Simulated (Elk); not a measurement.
# NbAgO3 (Pm-3m): optical spectra by all-electron TDDFT kernels and BSE

Aim: the absorption spectrum of NbAgO3 (Pm-3m) from independent particles, RPA, two TDDFT kernels and the Bethe-Salpeter equation.

Method: PBEsol with a scissors shift, linear response and BSE, all-electron APW+lo, in Elk 11.2.3 (patched build).

## (1) The structure

It takes space group Pm-3m (No. 221, cubic). The conventional cell has a = 4.024 Å, b = 4.024 Å, c = 4.024 Å, α = 90.00°, β = 90.00°, γ = 90.00°. Nb has 6 O at 2.01 Å nearest. Ag has 12 O at 2.85 Å nearest. Nearest to O lie 2 Nb at 2.01 Å. Farther neighbours and most contacts between anions are not listed.

The cell and positions are those that the Materials Project relaxed with its own functionals (PBE, PBE+U or r2SCAN), kept fixed.

## (2) Ground state

File elk.in:

```
tasks
  0

xctype
  22

rgkmax
  8.5

gmaxvr
  18.0

lmaxapw
  10

lmaxo
  8

nxlo
  2

lorbcnd
  .true.

autolinengy
  .true.

tshift
  .false.

ngridk
  6 6 6

swidth
  0.0005

maxscl
  80

sppath
  './'

avec
  7.6042314693 0.0000000000 0.0000000000
  0.0000000000 7.6042314693 0.0000000000
  0.0000000000 0.0000000000 7.6042314693

atoms
  3
  'Nb.in'
  1
  0.0000000000 0.0000000000 0.0000000000
  'Ag.in'
  1
  0.5000000000 0.5000000000 0.5000000000
  'O.in'
  3
  0.5000000000 0.0000000000 0.0000000000
  0.0000000000 0.5000000000 0.0000000000
  0.0000000000 0.0000000000 0.5000000000
```

Launch:

```
> OMP_NUM_THREADS=4 elk > log
```

Numbers of over 12 decimals in the logs are rounded to 6 here.

Log:

```text
┌─────────────────────────┐
│ Elk code version 11.2.3 │
└─────────────────────────┘

All units are atomic (Hartree, Bohr, etc.)

┌─────────────────────────────────────────────────┐
│ Ground-state run starting from atomic densities │
└─────────────────────────────────────────────────┘

Lattice vectors :
   7.604231469       0.000000000       0.000000000
   0.000000000       7.604231469       0.000000000
   0.000000000       0.000000000       7.604231469

Reciprocal lattice vectors :
  0.8262748619       0.000000000       0.000000000
   0.000000000      0.8262748619       0.000000000
   0.000000000       0.000000000      0.8262748619

Unit cell volume      :    439.7096373
Brillouin zone volume :   0.5641227583

Muffin-tin inner radius fraction :   0.1000000000E-01

Nuclei treated as point charges

Species : 1 (Nb)
 parameters loaded from : Nb.in
 name : niobium
 nuclear charge    :   -41.00000000
 electronic charge :    41.00000000
 atomic mass :    169357.9704
 muffin-tin radius :    2.217159298
 number of radial points in muffin-tin :   1193
 inner part over the whole radius :   0.9996078601E-02
 number on inner part of muffin-tin    :    845
 approximate nuclear radius :   0.8268951942E-04
 number of mesh points to nuclear radius :    423
 atomic positions (lattice), magnetic fields (Cartesian) :
  1 :   0.00000000  0.00000000  0.00000000    0.00000000  0.00000000  0.00000000

Species : 2 (Ag)
 parameters loaded from : Ag.in
 name : silver
 nuclear charge    :   -47.00000000
 electronic charge :    47.00000000
 atomic mass :    196631.6998
 muffin-tin radius :    2.600000000
 number of radial points in muffin-tin :   1193
 inner part over the whole radius :   0.9869554211E-02
 number on inner part of muffin-tin    :    849
 approximate nuclear radius :   0.8648227117E-04
 number of mesh points to nuclear radius :    425
 atomic positions (lattice), magnetic fields (Cartesian) :
  1 :   0.50000000  0.50000000  0.50000000    0.00000000  0.00000000  0.00000000

Species : 3 (O)
 parameters loaded from : O.in
 name : oxygen
 nuclear charge    :   -8.000000000
 electronic charge :    8.000000000
 atomic mass :    29165.12205
 muffin-tin radius :    1.534956437
 number of radial points in muffin-tin :    593
 inner part over the whole radius :   0.9963263558E-02
 number on inner part of muffin-tin    :    406
 approximate nuclear radius :   0.5115538663E-04
 number of mesh points to nuclear radius :    175
 atomic positions (lattice), magnetic fields (Cartesian) :
  1 :   0.50000000  0.00000000  0.00000000    0.00000000  0.00000000  0.00000000
  2 :   0.00000000  0.50000000  0.00000000    0.00000000  0.00000000  0.00000000
  3 :   0.00000000  0.00000000  0.50000000    0.00000000  0.00000000  0.00000000

Total number of atoms per unit cell :    5
Total muffin-tin volume :    164.7224730
[...]
Coulomb                     :     -18802.599567650
 Coulomb potential           :     -14931.597810184
 nuclear-nuclear             :     -1078.2918188729
 electron-nuclear            :     -20538.370710158
 Hartree                     :      2814.0629613810
 Madelung                    :     -11336.800662558
 xc potential                :     -374.14623879696
 exchange                    :     -282.88056114033
 correlation                 :     -6.179364
 electron entropic           :    -0.11577562096089E-11
 total energy                :     -9359.1496673258

Difference between fixed linearisation and Fermi energies (dlefe) :  -0.1407850480

Density of states at Fermi energy :   0.2001689252E-06
 (states/Hartree/unit cell)

Estimated indirect band gap :   0.4327917265E-01
 from k-point 4 to k-point 1
Estimated direct band gap   :   0.6315525610E-01
 at k-point 1

Charges :
 core                        :    62.00000000
 valence                     :    50.00000000
 interstitial                :    6.943704281
 muffin-tins (core leakage)
  species : 1 (Nb)
   atom 1                    :    36.93039529     (  0.1776398556E-04)
  species : 2 (Ag)
   atom 1                    :    45.39589049     ( -0.3322335402E-06)
  species : 3 (O)
   atom 1                    :    7.576669979     ( -0.1863313992E-07)
[...]
total in muffin-tins        :    105.0562957
 total calculated charge     :    111.9994607
 total charge                :    112.0000000
 error                       :   0.5393376490E-03

[... loops left out ...]

┌──────────────────┐
│ Loop number : 17 │
└──────────────────┘

Energies :
 Fermi                       :     0.218365
 sum of occupied eigenvalues :     -5561.9269127653
 electron kinetic            :      9736.0547003784
 core electron kinetic       :      9407.2607806963
 Coulomb                     :     -18805.749216041
 Coulomb potential           :     -14919.032636215
 nuclear-nuclear             :     -1078.2918188729
 electron-nuclear            :     -20557.135067423
 Hartree                     :      2829.6776702547
 Madelung                    :     -11346.232897934
 xc potential                :     -378.94897692914
 exchange                    :     -282.43707614834
 correlation                 :     -6.203299
 electron entropic           :    -0.10274293101695E-11
 total energy                :     -9358.3348904846

Difference between fixed linearisation and Fermi energies (dlefe) :  -0.9571416028E-01

Density of states at Fermi energy :   0.2001285798E-06
 (states/Hartree/unit cell)

Estimated indirect band gap :   0.4867001680E-01
 from k-point 10 to k-point 4
Estimated direct band gap   :   0.5634008808E-01
 at k-point 4

Charges :
 core                        :    62.00000000
 valence                     :    50.00000000
 interstitial                :    7.578690821
 muffin-tins (core leakage)
  species : 1 (Nb)
[...]
species : 2 (Ag)
[...]
species : 3 (O)
[...]
atom 2                    :    6.938594521     ( -0.1255278814E-07)
   atom 3                    :    6.938594521     ( -0.1255278814E-07)
 total in muffin-tins        :    104.4213092
 total calculated charge     :    111.9995661
 total charge                :    112.0000000
 error                       :   0.4339232939E-03

┌──────────────────────────────┐
│ Self-consistent loop stopped │
└──────────────────────────────┘

Wrote STATE.OUT
```

It took 74 s on 4 threads of Arm Neoverse V2, shared host; peak memory 0.48 GiB.

Gap 1.32 eV, least direct gap 1.53 eV on this mesh.

## (3) TB09 potential

The TB09 potential is fitted to give wider gaps than a GGA at the cost of a density functional; the difference of the two least direct gaps sets the scissors shift.

elk.in, as its differences from that of step 2:

```diff
@@ -4,3 +4,3 @@
 xctype
-  22
+  100 208 12
 
@@ -18,9 +18,3 @@
 
-nxlo
-  2
-
 lorbcnd
-  .true.
-
-autolinengy
   .true.
@@ -37,3 +31,12 @@
 maxscl
-  80
+  35
+
+mixtype
+  3
+
+epspot
+  1.e-5
+
+epsengy
+  1.0
```

Launch:

```
> OMP_NUM_THREADS=4 elk > log
```

Log:

```text
┌─────────────────────────┐
│ Elk code version 11.2.3 │
└─────────────────────────┘

All units are atomic (Hartree, Bohr, etc.)

┌─────────────────────────────────────────────────┐
│ Ground-state run starting from atomic densities │
└─────────────────────────────────────────────────┘

Lattice vectors :
   7.604231469       0.000000000       0.000000000
   0.000000000       7.604231469       0.000000000
   0.000000000       0.000000000       7.604231469

Reciprocal lattice vectors :
  0.8262748619       0.000000000       0.000000000
[...]
muffin-tins (core leakage)
  species : 1 (Nb)
[...]
species : 2 (Ag)
[...]
species : 3 (O)
[...]
atom 2                    :    7.108446815     ( -0.5847314366E-07)
   atom 3                    :    7.108446815     ( -0.5847314366E-07)
 total in muffin-tins        :    104.8837887
 total calculated charge     :    111.9994976
 total charge                :    112.0000000
 error                       :   0.5024190491E-03

Tran-Blaha '09 constant c :    1.405607083

┌──────────────────────────────┐
│ Self-consistent loop stopped │
└──────────────────────────────┘

Wrote STATE.OUT
[key lines of the parts left out:]
total energy                :     -9068.5239508886
```

The job ended after 3.5 min (4 threads; peak memory 0.48 GiB).

Gap 1.73 eV, least direct gap 1.73 eV on this mesh. The potential's own target was not met, but the gap had settled. The shift taken is 0.193 eV.

## (4) Shifted mesh for spectra

Spectra converge faster on a mesh shifted off the symmetry points, so the states are solved again there.

elk.in, as its differences from that of step 3:

```diff
@@ -4,3 +4,3 @@
 xctype
-  100 208 12
+  22
 
@@ -18,3 +18,9 @@
 
+nxlo
+  2
+
 lorbcnd
+  .true.
+
+autolinengy
   .true.
@@ -25,3 +31,3 @@
 ngridk
-  6 6 6
+  4 4 4
 
@@ -31,12 +37,9 @@
 maxscl
-  35
+  80
 
-mixtype
-  3
+vkloff
+  0.05 0.15 0.25
 
-epspot
-  1.e-5
-
-epsengy
-  1.0
+nempty
+  10
```

Launch:

```
> OMP_NUM_THREADS=4 elk > log
```

Log:

```text
┌─────────────────────────┐
│ Elk code version 11.2.3 │
└─────────────────────────┘

All units are atomic (Hartree, Bohr, etc.)

┌─────────────────────────────────────────────────┐
│ Ground-state run starting from atomic densities │
└─────────────────────────────────────────────────┘

Lattice vectors :
   7.604231469       0.000000000       0.000000000
   0.000000000       7.604231469       0.000000000
   0.000000000       0.000000000       7.604231469

Reciprocal lattice vectors :
  0.8262748619       0.000000000       0.000000000
[...]
interstitial                :    7.579471466
 muffin-tins (core leakage)
  species : 1 (Nb)
[...]
species : 2 (Ag)
[...]
species : 3 (O)
[...]
atom 2                    :    6.938895929     ( -0.1254347337E-07)
   atom 3                    :    6.938895929     ( -0.1254347337E-07)
 total in muffin-tins        :    104.4205285
 total calculated charge     :    111.9995373
 total charge                :    112.0000000
 error                       :   0.4627320660E-03

┌──────────────────────────────┐
│ Self-consistent loop stopped │
└──────────────────────────────┘

Wrote STATE.OUT
[key lines of the parts left out:]
total energy                :     -9358.3344861826
```

Wall time 3.6 min (4 threads); peak memory 0.63 GiB.

Gap 1.40 eV, least direct gap 1.62 eV on this mesh.

## (5) Independent particles

The simplest spectrum: a sum over transitions, no local fields.

elk.in, as its differences from that of step 4:

```diff
@@ -1,3 +1,4 @@
 tasks
-  0
+  120
+  121
 
@@ -33,8 +34,2 @@
 
-swidth
-  0.0005
-
-maxscl
-  80
-
 vkloff
@@ -44,2 +39,20 @@
   10
+
+swidth
+  0.00551
+
+scissor
+  0.00708
+
+gmaxrf
+  2.5
+
+wplot
+  214 100 0
+  0.0 0.3942
+
+optcomp
+  1 1
+  2 2
+  3 3
```

Launch:

```
> OMP_NUM_THREADS=4 elk > log
```

Log:

```text
┌─────────────────────────────────┐
│ Elk code version 11.2.3 started │
└─────────────────────────────────┘

Info(readinput): the functional depends on the density's gradient
 muffin-tin radial points multiplied by    2.00000
 (not where nrmtscf is given)

┌────────────────────┐
│ Current task : 120 │
└────────────────────┘
Info(checkmt): changed muffin-tin radius of species 1 (Nb) from   2.6000 to   2.2172
Info(checkmt): changed muffin-tin radius of species 3 (O) from   1.8000 to   1.5350

Info(genpmat): 1 of 64 k-points
Info(genpmat): 2 of 64 k-points
[... further progress lines ...]

Info(writepmat):
 momentum matrix elements written to file PMAT.OUT

┌────────────────────┐
│ Current task : 121 │
└────────────────────┘
Info(dielectric): 1 of 64 k-points
Info(dielectric): 2 of 64 k-points
[... further progress lines ...]

Info(dielectric):
 dielectric tensor written to EPSILON_ij.OUT
 optical conductivity written to SIGMA_ij.OUT
 for components
  i = 1, j = 1
  i = 2, j = 2
  i = 3, j = 3

┌──────────────────┐
│ Elk code stopped │
└──────────────────┘
```

The job ended after 6.1 s (4 threads; peak memory 0.29 GiB).

ε(0) = 8.21, tallest peak 8.59 at 4.66 eV.

## (6) RPA with local fields

Local fields come in through the Hartree kernel.

elk.in, as its differences from that of step 5:

```diff
@@ -1,4 +1,3 @@
 tasks
-  120
-  121
+  320
 
@@ -47,3 +46,3 @@
 gmaxrf
-  2.5
+  1.5
 
@@ -57,2 +56,5 @@
   3 3
+
+fxctype
+  1
```

Launch:

```
> OMP_NUM_THREADS=4 elk > log
```

Log:

```text
┌─────────────────────────────────┐
│ Elk code version 11.2.3 started │
└─────────────────────────────────┘

Info(readinput): the functional depends on the density's gradient
 muffin-tin radial points multiplied by    2.00000
 (not where nrmtscf is given)

┌────────────────────┐
│ Current task : 320 │
└────────────────────┘
Info(checkmt): changed muffin-tin radius of species 1 (Nb) from   2.6000 to   2.2172
Info(checkmt): changed muffin-tin radius of species 3 (O) from   1.8000 to   1.5350
Info(tddftlr): 1 of 64 k-points
Info(tddftlr): 2 of 64 k-points
[... further progress lines ...]

Info(tddftlr):
 Dielectric tensor written to EPSILON_TDDFT_ij.OUT
 Inverse written to EPSINV_TDDFT_ij.OUT
 Macroscopic part written to EPSM_TDDFT_ij.OUT
 for components
  i = 1, j = 1
  i = 2, j = 2
  i = 3, j = 3

 Faraday angle parameters Δδ and Δβ written to FARADAY.OUT
 MOKE Kerr angle written to KERR_TDDFT.OUT
 Magnetic linear dichroism (MLD) spectrum written to MLD.OUT

 Note that the q-vector is zero and therefore the head of the
 tensor is a 3 × 3 matrix and the wings are 3 × ngrf matrices

┌──────────────────┐
│ Elk code stopped │
└──────────────────┘
```

It took 45 s on 4 threads; peak memory 0.33 GiB; 2.9 min of CPU time.

ε(0) = 8.08, tallest peak 8.69 at 4.66 eV.

## (7) Bootstrap kernel

The bootstrap kernel is long-ranged and tied to the screening, and can bind an exciton.

elk.in, as its differences from that of step 6:

```diff
@@ -58,3 +58,3 @@
 fxctype
-  1
+  210
```

Launch:

```
> OMP_NUM_THREADS=4 elk > log
```

Log:

```text
┌─────────────────────────────────┐
│ Elk code version 11.2.3 started │
└─────────────────────────────────┘

Info(readinput): the functional depends on the density's gradient
 muffin-tin radial points multiplied by    2.00000
 (not where nrmtscf is given)

┌────────────────────┐
│ Current task : 320 │
└────────────────────┘
Info(checkmt): changed muffin-tin radius of species 1 (Nb) from   2.6000 to   2.2172
Info(checkmt): changed muffin-tin radius of species 3 (O) from   1.8000 to   1.5350
Info(tddftlr): 1 of 64 k-points
Info(tddftlr): 2 of 64 k-points
[... further progress lines ...]
Info(tddftlr): done 10 bootstrap iterations
 head of matrix v⁻¹⸍² f_xc v⁻¹⸍² :   0.1099332753
  multiplied by -4π gives α :   -1.381462281

Info(tddftlr):
 Dielectric tensor written to EPSILON_TDDFT_ij.OUT
 Inverse written to EPSINV_TDDFT_ij.OUT
 Macroscopic part written to EPSM_TDDFT_ij.OUT
 for components
  i = 1, j = 1
  i = 2, j = 2
  i = 3, j = 3

 Faraday angle parameters Δδ and Δβ written to FARADAY.OUT
 MOKE Kerr angle written to KERR_TDDFT.OUT
 Magnetic linear dichroism (MLD) spectrum written to MLD.OUT

 Note that the q-vector is zero and therefore the head of the
 tensor is a 3 × 3 matrix and the wings are 3 × ngrf matrices

┌──────────────────┐
│ Elk code stopped │
└──────────────────┘
```

Run time: 46 s. Hardware: 4 threads; peak memory 0.33 GiB.

ε(0) = 8.94, tallest peak 9.85 at 3.11 eV.

## (8) Adiabatic LDA kernel

A local kernel lacks the 1/q² term that binds excitons in a solid.

elk.in, as its differences from that of step 7:

```diff
@@ -58,3 +58,3 @@
 fxctype
-  210
+  3
```

Launch:

```
> OMP_NUM_THREADS=4 elk > log
```

Log:

```text
┌─────────────────────────────────┐
│ Elk code version 11.2.3 started │
└─────────────────────────────────┘

Info(readinput): the functional depends on the density's gradient
 muffin-tin radial points multiplied by    2.00000
 (not where nrmtscf is given)

┌────────────────────┐
│ Current task : 320 │
└────────────────────┘
Info(checkmt): changed muffin-tin radius of species 1 (Nb) from   2.6000 to   2.2172
Info(checkmt): changed muffin-tin radius of species 3 (O) from   1.8000 to   1.5350
Info(tddftlr): 1 of 64 k-points
Info(tddftlr): 3 of 64 k-points
[... further progress lines ...]

Info(tddftlr):
 Dielectric tensor written to EPSILON_TDDFT_ij.OUT
 Inverse written to EPSINV_TDDFT_ij.OUT
 Macroscopic part written to EPSM_TDDFT_ij.OUT
 for components
  i = 1, j = 1
  i = 2, j = 2
  i = 3, j = 3

 Faraday angle parameters Δδ and Δβ written to FARADAY.OUT
 MOKE Kerr angle written to KERR_TDDFT.OUT
 Magnetic linear dichroism (MLD) spectrum written to MLD.OUT

 Note that the q-vector is zero and therefore the head of the
 tensor is a 3 × 3 matrix and the wings are 3 × ngrf matrices

┌──────────────────┐
│ Elk code stopped │
└──────────────────┘
```

Elapsed: 49 s, on 4 threads; peak memory 0.33 GiB; 3 min of CPU time.

ε(0) = 8.13, tallest peak 8.67 at 4.66 eV.

## (9) Inverse dielectric matrix

The static inverse dielectric matrix screens the electron-hole attraction in the next steps.

elk.in, as its differences from that of step 8:

```diff
@@ -1,3 +1,3 @@
 tasks
-  320
+  180
 
@@ -46,3 +46,3 @@
 gmaxrf
-  1.5
+  2.5
 
@@ -56,5 +56,2 @@
   3 3
-
-fxctype
-  3
```

Launch:

```
> OMP_NUM_THREADS=4 elk > log
```

Log:

```text
┌─────────────────────────────────┐
│ Elk code version 11.2.3 started │
└─────────────────────────────────┘

Info(readinput): the functional depends on the density's gradient
 muffin-tin radial points multiplied by    2.00000
 (not where nrmtscf is given)

┌────────────────────┐
│ Current task : 180 │
└────────────────────┘
Info(checkmt): changed muffin-tin radius of species 1 (Nb) from   2.6000 to   2.2172
Info(checkmt): changed muffin-tin radius of species 3 (O) from   1.8000 to   1.5350

Info(epsinv): 1 of 10 q-points
Info(epsinv): 2 of 10 q-points
[... further progress lines ...]

Info(writeepsinv):
 inverse RPA dielectric function, ϵ⁻¹(G,G',q,w), written to EPSINV.OUT

┌──────────────────┐
│ Elk code stopped │
└──────────────────┘
```

Run time: 17 min. Hardware: 4 threads; peak memory 0.33 GiB.

(Part 1 of 2 ends here.)

[Paths, hosts, dates, memory and timing lines, banners, echoed tables and standing remarks are left out of the program output.]

[Logs are printed without paths, hosts, clocks, repeated set-up lines and the standing remarks that a program may print on its own settings, such as how far it seeks lower states.]

[Runs of the session that timed out or met a known fault of the program may be left out.]

[Hosts, paths, dates, database ids (printed as entryN), source tags and the programs' standing remarks are cut or masked in the printed files.]
